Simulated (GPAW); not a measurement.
# Energy-loss spectra of GaSb at finite momentum

What would EELS show for GaSb at finite q? The cell comes from an older database entry, whose edges can differ from later determinations, mostly by under a per cent.

Program: GPAW 26.7.0. Level of theory: DFT, PBE, plane-wave PAW (GPAW data sets), scalar-relativistic, RPA, finite momentum transfer. Results are calculated unless marked as measured.

The database entry behind the starting cell differs from later determinations by our own check (about 0.4 % long), so it need not match the best structure at ambient conditions.

### 1. The structure

The structure is cubic, space group F-43m (No. 216). The conventional cell has a = 6.118 Å, b = 6.118 Å, c = 6.118 Å, α = 90.00°, β = 90.00°, γ = 90.00°. Sb has 4 Ga at 2.65 Å nearest. Ga has 4 Sb at 2.65 Å nearest. Farther neighbours are not listed.

### 2. Ground state

The self-consistent density comes first; it also tells whether there is a gap, which decides the occupations and the need for a Drude term.

This step: DFT, PBE, plane-wave PAW (GPAW data sets), scalar-relativistic, ground state (GPAW 26.7.0).

File gs.py:

```python
from ase import Atoms
from ase.dft.bandgap import bandgap
from gpaw import GPAW, PW, FermiDirac

atoms = Atoms(['Sb', 'Ga'],
              cell=[[0.000000000000, 3.059000000000, 3.059000000000],
                    [3.059000000000, 0.000000000000, 3.059000000000],
                    [3.059000000000, 3.059000000000, 0.000000000000]],
              scaled_positions=[[0.750000000000, 0.750000000000, 0.750000000000],
                                [0.000000000000, 0.000000000000, 0.000000000000]],
              pbc=[True, True, True])
atoms.calc = GPAW(mode=PW(500), xc='PBE', kpts={'size': (6, 6, 6), 'gamma': True},
                  occupations=FermiDirac(0.05), maxiter=150, txt='gs.txt')
print('energy (eV)', atoms.get_potential_energy())
print('Fermi level (eV)', atoms.calc.get_fermi_level())
print('valence electrons', atoms.calc.get_number_of_electrons())
print('gap (eV)', bandgap(atoms.calc, output=None)[0])
print('direct gap (eV)', bandgap(atoms.calc, direct=True, output=None)[0])
atoms.calc.write('gs.gpw')
```

Launch:

```
> OMP_NUM_THREADS=1 python gs.py
```

Numbers of over 12 decimals in the logs are rounded to 6 here.

The log of the run:

```text
__  _  _
 | _ |_)|_||  |
 |__||  | ||/\| - 26.7.0

Versions:
  Python: 3.12.14
  ASE:    3.29.0
  Numpy:  2.5.5
  Scipy:  1.18.1
  Libxc:  7.0.0

Input parameters:
  mode=PW(ecut=500.0),
  kpts=MonkhorstPack(size=(6, 6, 6), gamma=True),
  maxiter=150,
  occupations=Occupations(name='fermi-dirac', width=0.05, fixmagmom=False),
  xc=XC(name='PBE')

Diagonalizing LCAO Hamiltonian
Converting LCAO to pw mode

[...]
|          1 |       -23.854 |     2.000 |
|          2 |       -23.854 |     2.000 |
[...]
|         11 |         7.701 |     0.000 |
|         12 |         7.701 |     0.000 |

Gap: 0.089 eV
Transition (v -> c):
  (s=0, k=0, n=8, [0.00, 0.00, 0.00]) -> (s=0, k=0, n=9, [0.00, 0.00, 0.00])
No difference between direct/indirect transitions

--- standard output ---
energy (eV) -7.610793
Fermi level (eV) 4.970125
valence electrons 18.0
gap (eV) 0.089451
direct gap (eV) 0.089451
[key lines of the parts left out:]
Converged in 9 steps
Free energy:      -7.611264
dipole moment: (-11.037508, -11.037508, -11.037508)  # |e|*Ang
```

Wall time 8.4 s (1 thread of Arm Neoverse V1, shared host); peak memory 0.14 GiB.

Read-outs, printed or worked out from the files:

* energy: -7.611 eV
* Fermi energy: 4.970 eV
* electrons: 18

The gap, 0.09 eV, is so small that the occupations stay smeared.

### 3. Bands for the response

At the fixed density, many empty bands are solved on the mesh of the response, since the spectrum sums over them.

This step: DFT, PBE, plane-wave PAW (GPAW data sets), scalar-relativistic, bands at fixed density (GPAW 26.7.0).

File nscf.py:

```python
from ase.dft.bandgap import bandgap
from gpaw import GPAW, FermiDirac

calc = GPAW('gs.gpw').fixed_density(kpts={'size': (10, 10, 10), 'gamma': True}, nbands=44, convergence={'bands': 38},
                                    occupations=FermiDirac(0.05), txt='nscf.txt')
print('gap (eV)', bandgap(calc, output=None)[0])
print('direct gap (eV)', bandgap(calc, direct=True, output=None)[0])
print('top band over the Fermi level (eV)', min(calc.get_eigenvalues(kpt=k)[37] for k in range(len(calc.get_ibz_k_points()))) - calc.get_fermi_level())
calc.write('full.gpw', mode='all')
```

Launch:

```
> OMP_NUM_THREADS=1 python nscf.py
```

The log of the run:

```text
Diagonalizing LCAO Hamiltonian
Converting LCAO to pw mode
convergence criteria:
- Maximum integral of absolute [eigenst]ate change: 4e-08 eV^2 / valence electron
maximum number of iterations: 150

SCF iterations
|iter     |      energy | eigst |  dens |
|iter:   1||             | +3.70 |       |
|iter:   2||             | +2.30 |       |
|iter:   3||             | +1.42 |       |
[...]
|iter:  14||             | -6.63 |       |
|iter:  15||             | -7.18 |       |
|iter:  16||             | -7.62c|       |
SCF steps: 16
  __  _  _
 | _ |_)|_||  |
 |__||  | ||/\| - 26.7.0

Versions:
  Python: 3.12.14
  ASE:    3.29.0
  Numpy:  2.5.5
  Scipy:  1.18.1
  Libxc:  7.0.0

Input parameters:
  mode=PW(ecut=500.0),
  convergence={'bands': 38},
  gpts=array([24, 24, 24]),
  kpts=MonkhorstPack(size=(10, 10, 10), gamma=True),
  maxiter=150,
  nbands=44,
  occupations=Occupations(name='fermi-dirac', width=0.05, fixmagmom=False),
  parallel={},
  xc=XC(name='PBE')

--- standard output ---
gap (eV) 0.089451
direct gap (eV) 0.089451
top band over the Fermi level (eV) 28.272599
```

Elapsed: 95 s, on 1 thread; peak memory 0.21 GiB.

### 4. Loss at finite momentum

At finite momentum transfer the loss function −Im 1/ε shows plasmons and single-particle transitions.

This step: DFT, PBE, plane-wave PAW (GPAW data sets), scalar-relativistic, RPA, finite momentum transfer (GPAW 26.7.0).

File eels.py:

```python
import numpy as np
from gpaw.response.df import DielectricFunction

df = DielectricFunction('full.gpw', frequencies={'type': 'nonlinear', 'domega0': 0.03, 'omega2': 8},
                        ecut=60,
                        eta=0.1,
                        nbands=38,
                        txt='df.txt')
for i, q_c in enumerate([[0.1000000000, 0.0000000000, 0.0000000000], [0.2000000000, 0.0000000000, 0.0000000000], [0.5000000000, 0.0000000000, 0.0000000000]]):
    df.get_eels_spectrum(xc='RPA', q_c=np.array(q_c), filename=f'eels_{i}.csv')
```

Launch:

```
> OMP_NUM_THREADS=1 python eels.py
```

The log of the run:

```text
Using integrator: PointIntegrator
NonLinearFrequencyDescriptor(from 0.000 to 60.499 eV, 489 points)
Nonperiodic BCs:  [False False False]
Using integrator: PointIntegrator
NonLinearFrequencyDescriptor(from 0.000 to 60.499 eV, 489 points)
Nonperiodic BCs:  [False False False]
Using integrator: PointIntegrator

Calculating chi0 body with:
    Ground state adapter containing:
    Number of spins: 1
    Number of kpoints: 1000
    Number of irreducible kpoints: 47
    Number of completely occupied states: 6
    Number of partially occupied states: 10

    Linear response parametrization:
    q_c: [0.1, 0.0, 0.0]
    Number of frequency points: 489
    Planewave cutoff: 60.0
    Number of bands: 38
    Number of planewaves: 59
    Broadening (eta): 0.1

Integrating chi0 body.

Symmetries of q_c:
    Direct symmetries (Uq -> q): 6
    Indirect symmetries (TUq -> q): 0
In total 6 allowed symmetries.

220 groups of equivalent kpoints. 78.0% reduction.

Integral kind: spectral function
```

Run time: 60 s. Hardware: 1 thread; peak memory 0.33 GiB.

Numbers from this step:

* centre of weight of the strongest loss peak in the window: 14.98 eV

The loss function −Im 1/ε(q,E) has structure finer than the step of the table below, so its rows give means over 1 eV, whole bins alone (the curve runs from 0 to 28.2 eV). Peaks (eV: height): q = 0.18 Å⁻¹ 15.2: 3.45; q = 0.36 Å⁻¹ 15.4: 3.85; q = 0.89 Å⁻¹ 17.4: 1.91, 19.8: 2.17.

The momentum lies along (-0.58, 0.58, 0.58); shown as far as the bands summed reach, 28 eV; sum at mesh points, not converged in k. The loss function −Im 1/ε(q,E) by energy loss; means over each step:

```csv
energy loss (eV),q = 0.18 Å⁻¹,q = 0.36 Å⁻¹,q = 0.89 Å⁻¹
1,0.00453,0.00253,0.00197
2,0.0218,0.00978,0.00505
3,0.0526,0.0386,0.0201
4,0.0541,0.0614,0.0499
5,0.0964,0.0906,0.0881
6,0.114,0.0949,0.101
7,0.160,0.193,0.122
8,0.283,0.225,0.161
9,0.290,0.292,0.210
10,0.436,0.395,0.262
11,0.651,0.580,0.305
12,1.10,0.869,0.401
13,1.66,1.39,0.532
14,3.04,2.34,0.855
15,3.23,3.28,1.21
16,2.96,2.96,1.31
17,1.66,1.90,1.57
18,1.01,1.23,1.77
19,0.628,0.738,1.79
20,0.438,0.537,1.81
21,0.315,0.374,1.05
22,0.241,0.274,0.698
23,0.177,0.201,0.435
24,0.143,0.159,0.278
25,0.118,0.122,0.201
26,0.0821,0.0804,0.142
27,0.0491,0.0560,0.106
```

### 5. What came out

| Quantity | Value |
| --- | --- |
| centre of weight of the strongest loss peak in the window (loss at finite momentum, q = 0.18 per Å) | 15.0 eV |

What this shows: At q = 0.18 Å⁻¹ the loss function has distinct maxima near 14.1 eV and 15.3 eV. Heights and fine structure depend on the k-mesh and the broadening typed. Spin-orbit coupling is left out although heavy atoms are present. The window ends at 28 eV, and stronger loss can lie above it. 

[Machine, clock and banner lines and Python warnings are left out of the logs.]

[Logs are printed without paths, hosts, clocks, repeated set-up lines and the standing remarks that a program may print on its own settings, such as how far it seeks lower states.]

[Hosts, paths, dates, database ids (printed as entryN), source tags and the programs' standing remarks are cut or masked in the printed files.]
